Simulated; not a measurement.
## Cost against accuracy in the optics of Li2ZrN2 (model structure)

Aim: to see which settings the spectrum of Li2ZrN2 (model structure) depends on, and what each costs. The cell was made here by substitution or stacking, whether or not such a phase is known.

Calculated with an electronic-structure code; DFT, PBE, plane-wave PAW, default files, scalar-relativistic, independent-particle optical response without local fields.

This is a report of a sequence of runs, with most program output left out.

## 1. The structure

The cell holds 5 atoms: 1 Zr, 2 N and 2 Li. Cell: a = 5.202 Å, b = 3.003 Å, c = 33.125 Å, α = 90.0°, β = 90.0°, γ = 150.0°. All Na replaced by Li in a single layer of Na2ZrN2. Vacuum lies along c. The height across the vacuum is the one that the program set for its solve, not the one typed.

Structure file:

```
Zr N Li
1.0
     5.20213    0.00000    0.00000
    -2.60107    1.50173    0.00000
     0.00000    0.00000   33.12481
Zr N Li
1 2 2
Direct
  0.00000 0.00000 0.32018
  0.66667 0.00000 0.35170
  0.33333 0.00000 0.28865
  0.33333 0.00000 0.39055
  0.66667 0.00000 0.24980
```

## 2. Relaxation

The structure was built or cut out here, so it is relaxed before any spectrum is computed.

This step: DFT, PBE, plane-wave PAW, default files, scalar-relativistic, relaxation.

File input.yaml:

```yaml
crystal:
  lattice:
    - [5.20213125, 0.0, 0.0]
    - [-2.60106563, 1.50172594, 0.0]
    - [0.0, 0.0, 21.21167736]
  atoms:
    - { symbol: Zr, position: [0.0, 0.0, 0.5] }
    - { symbol: "N", position: [0.66666667, 0.0, 0.54923224] }
    - { symbol: "N", position: [0.33333333, 0.0, 0.45076776] }
    - { symbol: Li, position: [0.33333333, 0.0, 0.60990181] }
    - { symbol: Li, position: [0.66666667, 0.0, 0.39009819] }
  periodic: [true, true, false]
kpoints:
  mp_grid: { grid: [17, 17, 1] }
scf:
  occupations: { method: fermi_dirac, width: 0.05 }
hamiltonian:
  xc: pbe
  pseudopotentials: { kind: paw }
output:
  forces: true
  stress: true
relax:
  f_tol: 0.02
  max_steps: 50
  cell: {}
```

Launch:

```console
$ dft run input.yaml --threads 4 --pin off --max-ram 8192MiB --backend cpu --events-out ev --progress --plain --runs-dir out
```

It took 23 s on 4 threads of Intel Xeon Platinum 8375C at 2.90GHz (Ice Lake), shared host; peak memory 0.97 GiB; 84 s of CPU time.

With the open boundary the program solves in a cell lengthened to 33.1 Å along the normal; volumes below are of that cell.

Relaxation path:

```
step  energy less that of the first step (eV)  largest force component (eV/Å)  volume (Å³)
   1                                   0.0000                          6.1994       258.78
   2                                  -2.3127                          1.4517       284.59
   3                                  -2.5636                          0.4606       298.61
   4                                  -2.5934                          0.0652       297.76
   5                                  -2.5954                          0.0391       300.37
   6                                  -2.5956                          0.0134       300.31
  7*                                  -2.6385                          0.0176       300.31
   8                                  -2.6390                          0.0016       301.93
   9                                  -2.6390                          0.0005       302.07
 10*                                  -2.6396                          0.0004       302.07
```

Relaxation steps marked * repeat the geometry before them on a plane-wave basis chosen anew for their cell, so energy and pressure can jump there.

The run keeps the 12 symmetry operations that it works with, so distortions that break them were not tested.

```
cell as run  before  after  change
      a (Å)   5.202  5.620  +8.0 %
      b (Å)   3.003  3.245  +8.0 %
```

The atoms that moved most (Å, along periodic axes as changes of fractional coordinates times the final cell, across vacuum about the mean position):

```
atom     dx     dy      dz  length
 Li5  0.000  0.000   0.239   0.239
 Li4  0.000  0.000  -0.239   0.239
  N2  0.000  0.000   0.186   0.186
  N3  0.000  0.000  -0.186   0.186
```

The relaxed structure:

```xyz
5
Lattice="5.6205 0.0000 0.0000 -2.8102 1.6225 0.0000 0.0000 0.0000 33.1248" Properties=species:S:1:pos:R:3
Zr    0.0000    0.0000   10.6058
N     3.7470    0.0000   11.8358
N     1.8735    0.0000    9.3759
Li    1.8735    0.0000   12.6982
Li    3.7470    0.0000    8.5135
```

The relaxation ends with a largest force component of 4.3e-4 eV/Å.

## 3. Spectrum

The spectrum is a sum over vertical transitions between filled and empty bands at the fixed density, so many empty bands are needed.

This step: DFT, PBE, plane-wave PAW, default files, scalar-relativistic, independent-particle optical response without local fields.

File input.yaml:

```yaml
crystal:
  lattice:
    - [5.6204857503, 9.4e-09, 0.0]
    - [-2.8102428778, 1.6224944758, 0.0]
    - [0.0, 0.0, 19.18]
  atoms:
    - { symbol: Zr, position: [0.0, 0.0, 0.5] }
    - { symbol: "N", position: [0.6666666667, 0.0, 0.5641271231] }
    - { symbol: "N", position: [0.3333333333, 0.0, 0.4358728769] }
    - { symbol: Li, position: [0.3333333333, 0.0, 0.6090903812] }
    - { symbol: Li, position: [0.6666666667, 0.0, 0.3909096188] }
kpoints:
  mp_grid: { grid: [16, 16, 1] }
scf:
  occupations: { method: fixed }
hamiltonian:
  xc: pbe
  pseudopotentials: { kind: paw }
output:
  optics:
    e_range: [0, 10]
    de: 0.05
    sigma: 0.1
    nscf_kmesh: { grid: [24, 24, 1] }
    bands: { spectra_wanted_up_to: 10 }
```

Elapsed: 19 s, on 4 threads; peak memory 1.3 GiB.

Numbers from this step:

```
static polarisability along x                         : 3.827 Å
onset (0.5 % absorbance, or the direct gap if higher) : 2.285 eV
strongest absorbance peak                             : 7.690 eV
peak absorbance                                       : 22.28 %
least direct gap on the mesh                          : 0.9173 eV
bands summed                                          : 41
spectra valid up to                                   : 14.44 eV
program's estimate of the k-sum error in Im epsilon   : 0.08 %
electrons in the f-sum                                : 16.26
```

The absorbance of the free sheet, E ∥ x or y has structure finer than the step of the table below, so its rows give means over 0.5 eV, whole bins alone (the curve runs from 0 to 10 eV). Peaks (eV: height): 2.75: 15.7, 7.70: 22.3, 8.65: 17.8, 9.50: 12.9.

Table of absorbance of the free sheet, E ∥ x or y by photon energy; means over each step:

```
photon energy (eV)  absorbance of the free sheet, E ∥ x or y (%)
               0.5                                        2.4e-5
               1.0                                        0.0254
               1.5                                        0.0502
               2.0                                         0.188
               2.5                                          7.30
               3.0                                          10.8
               3.5                                          8.95
               4.0                                          6.33
               4.5                                          5.44
               5.0                                          6.51
               5.5                                          7.79
               6.0                                          8.47
               6.5                                          7.90
               7.0                                          10.8
               7.5                                          18.0
               8.0                                          17.8
               8.5                                          15.5
               9.0                                          11.5
               9.5                                          11.0
```

## 4. Settings drawn wide

A setting or two is moved away from the usual value to see whether the spectrum cares.

This step: DFT, r2SCAN, plane-wave PAW, default files, scalar-relativistic, independent-particle optical response without local fields.

input.yaml: that of step 3 with these lines changed.

```diff
@@ -12,3 +12,3 @@
 kpoints:
-  mp_grid: { grid: [16, 16, 1] }
+  mp_grid: { grid: [5, 5, 1] }
 scf:
@@ -16,3 +16,3 @@
 hamiltonian:
-  xc: pbe
+  xc: r2scan
   pseudopotentials: { kind: paw }
```

Wall time 49 s (4 threads); peak memory 1.9 GiB; 3.2 min of CPU time.

The run finished with changed settings (hamiltonian.xc = "r2scan" and kpoints.mp_grid.grid = [5, 5, 1]); it serves as a test.

The static polarisability goes from 3.83 to 3.21 Å, the least direct gap goes from 0.917 to 1.21 eV, the onset goes from 2.28 to 2.61 eV and the strongest peak goes from 7.69 to 8.16 eV, at 2.6 times the base run's time.

The absorbance of the free sheet has structure finer than the step of the table below, so its rows give means over 0.25 eV, whole bins alone (the curve runs from 0 to 10 eV). Peaks (eV: height): sound run 2.750: 15.7, 7.700: 22.3, 8.650: 17.8, 9.500: 12.9; this run 3.100: 14.7, 8.150: 22.2, 9.150: 18.4.

The runs together. The absorbance of the free sheet by photon energy; means over each step:

```
photon energy (eV)  sound run (%)  this run (%)
              0.50              0             0
              0.75        0.00266             0
              1.00         0.0324        8.0e-4
              1.25         0.0291        0.0225
              1.50         0.0452        0.0263
              1.75         0.0990        0.0349
              2.00          0.175        0.0776
              2.25          0.582         0.136
              2.50           6.97         0.294
              2.75           14.1          3.25
              3.00           9.70          11.2
              3.25           9.93          11.4
              3.50           9.15          9.65
              3.75           7.16          9.63
              4.00           6.32          8.19
              4.25           5.71          6.44
              4.50           5.28          5.90
              4.75           5.83          5.10
              5.00           6.22          5.26
              5.25           8.18          5.76
              5.50           7.75          6.52
              5.75           7.27          7.87
              6.00           8.65          7.46
              6.25           8.98          7.48
              6.50           7.61          8.75
              6.75           7.42          8.91
              7.00           10.6          7.39
              7.25           14.5          7.53
              7.50           17.8          11.9
              7.75           21.7          13.9
              8.00           18.2          18.1
              8.25           13.6          21.8
              8.50           15.6          18.3
              8.75           15.9          13.5
              9.00           11.1          15.5
              9.25          10.00          16.1
              9.50           12.1          11.2
              9.75           8.49          9.84
```

## 5. Scissors of 1 eV

A scissors shift moves all empty bands up rigidly, as a cheap stand-in for the quasiparticle correction.

This step: DFT, PBE, plane-wave PAW, default files, scalar-relativistic, independent-particle optical response without local fields.

input.yaml: that of step 4 with these lines changed.

```diff
@@ -12,3 +12,3 @@
 kpoints:
-  mp_grid: { grid: [5, 5, 1] }
+  mp_grid: { grid: [16, 16, 1] }
 scf:
@@ -16,3 +16,3 @@
 hamiltonian:
-  xc: r2scan
+  xc: pbe
   pseudopotentials: { kind: paw }
@@ -23,2 +23,3 @@
     sigma: 0.1
+    scissors: 1.0
     nscf_kmesh: { grid: [24, 24, 1] }
```

Wall time 18 s (4 threads); peak memory 1.3 GiB.

Read-outs, printed or worked out from the files:

| Quantity | Value |
| --- | --- |
| static polarisability along x | 3.114 Å |
| onset (0.5 % absorbance, or the direct gap if higher) | 3.236 eV |
| strongest absorbance peak | 8.689 eV |
| peak absorbance | 24.36 % |
| least direct gap on the mesh | 1.917 eV |
| bands summed | 37 |
| spectra valid up to | 13.87 eV |
| electrons in the f-sum | 15.10 |

The absorbance of the free sheet has structure finer than the step of the table below, so its rows give means over 0.25 eV, whole bins alone (the curve runs from 0 to 10 eV). Peaks (eV: height): base run 2.750: 15.7, 7.700: 22.3, 8.650: 17.8, 9.500: 12.9; scissors of 1 eV 3.750: 20.1, 8.700: 24.3, 9.650: 19.4.

The runs together. Absorbance of the free sheet against photon energy; means over each step:

```
photon energy (eV)  base run (%)  scissors of 1 eV (%)
              0.50             0                     0
              0.75       0.00266                     0
              1.00        0.0324                     0
              1.25        0.0291                     0
              1.50        0.0452                     0
              1.75        0.0990               0.00577
              2.00         0.175                0.0643
              2.25         0.582                0.0525
              2.50          6.97                0.0748
              2.75          14.1                 0.155
              3.00          9.70                 0.262
              3.25          9.93                 0.828
              3.50          9.15                  9.34
              3.75          7.16                  18.2
              4.00          6.32                  12.5
              4.25          5.71                  12.6
              4.50          5.28                  11.5
              4.75          5.83                  8.90
              5.00          6.22                  7.78
              5.25          8.18                  6.95
              5.50          7.75                  6.38
              5.75          7.27                  6.97
              6.00          8.65                  7.37
              6.25          8.98                  9.59
              6.50          7.61                  9.03
              6.75          7.42                  8.42
              7.00          10.6                  9.94
              7.25          14.5                  10.3
              7.50          17.8                  8.68
              7.75          21.7                  8.42
              8.00          18.2                  11.9
              8.25          13.6                  16.1
              8.50          15.6                  19.6
              8.75          15.9                  23.7
              9.00          11.1                  19.9
              9.25         10.00                  15.0
              9.50          12.1                  17.1
              9.75          8.49                  17.3
```

The static polarisability goes from 3.83 to 3.11 Å, the least direct gap goes from 0.917 to 1.92 eV, the onset goes from 2.28 to 3.24 eV and the strongest peak goes from 7.69 to 8.69 eV, at about the same cost.

## 6. Spin-orbit coupling

Does spin-orbit coupling matter here? It needs spinor wave functions, so it costs several times more.

This step: DFT, PBE, plane-wave PAW, default files, with spin-orbit coupling, independent-particle optical response without local fields.

input.yaml: that of step 5 with these lines changed.

```diff
@@ -17,3 +17,6 @@
   xc: pbe
-  pseudopotentials: { kind: paw }
+  pseudopotentials: { kind: paw_fr }
+magnetization:
+  noncollinear: true
+  spin_orbit: true
 output:
@@ -23,3 +26,2 @@
     sigma: 0.1
-    scissors: 1.0
     nscf_kmesh: { grid: [24, 24, 1] }
```

It took 2.5 min on 4 threads; peak memory 2.5 GiB; 8.5 min of CPU time.

This step gave:

| Quantity | Value |
| --- | --- |
| static polarisability along x | 3.826 Å |
| onset (0.5 % absorbance, or the direct gap if higher) | 2.283 eV |
| strongest absorbance peak | 7.694 eV |
| peak absorbance | 22.22 % |
| least direct gap on the mesh | 0.9020 eV |
| bands summed | 80 |
| spectra valid up to | 14.07 eV |
| program's estimate of the k-sum error in Im epsilon | 0.07 % |
| electrons in the f-sum | 15.97 |

The absorbance of the free sheet has structure finer than the step of the table below, so its rows give means over 0.25 eV, whole bins alone (the curve runs from 0 to 10 eV). Peaks (eV: height): base run 2.750: 15.7, 7.700: 22.3, 8.650: 17.8, 9.500: 12.9; spin-orbit coupling 2.750: 15.4, 7.700: 22.2, 8.650: 17.6, 9.500: 12.9.

The runs together. Table of absorbance of the free sheet by photon energy; means over each step:

```
photon energy (eV)  base run (%)  spin-orbit coupling (%)
              0.50             0                        0
              0.75       0.00266                  0.00278
              1.00        0.0324                   0.0325
              1.25        0.0291                   0.0293
              1.50        0.0452                   0.0454
              1.75        0.0990                   0.0991
              2.00         0.175                    0.175
              2.25         0.582                    0.592
              2.50          6.97                     7.09
              2.75          14.1                     14.0
              3.00          9.70                     9.72
              3.25          9.93                     9.94
              3.50          9.15                     9.14
              3.75          7.16                     7.17
              4.00          6.32                     6.32
              4.25          5.71                     5.71
              4.50          5.28                     5.29
              4.75          5.83                     5.84
              5.00          6.22                     6.22
              5.25          8.18                     8.17
              5.50          7.75                     7.76
              5.75          7.27                     7.26
              6.00          8.65                     8.65
              6.25          8.98                     8.94
              6.50          7.61                     7.63
              6.75          7.42                     7.44
              7.00          10.6                     10.5
              7.25          14.5                     14.4
              7.50          17.8                     17.7
              7.75          21.7                     21.6
              8.00          18.2                     18.2
              8.25          13.6                     13.6
              8.50          15.6                     15.6
              8.75          15.9                     15.9
              9.00          11.1                     11.2
              9.25         10.00                     10.0
              9.50          12.1                     12.1
              9.75          8.49                     8.52
```

The static polarisability stays at 3.83 Å, the least direct gap goes from 0.917 to 0.902 eV, the onset stays at 2.28 eV and the strongest peak stays at 7.69 eV, at 7.8 times the base run's time.

[end of part 1 of 2]

[Logs are printed without paths, hosts, clocks, repeated set-up lines and the standing remarks that a program may print on its own settings, such as how far it seeks lower states.]

[Hosts, paths, dates, database ids (printed as entryN), source tags and the programs' standing remarks are cut or masked in the printed files.]
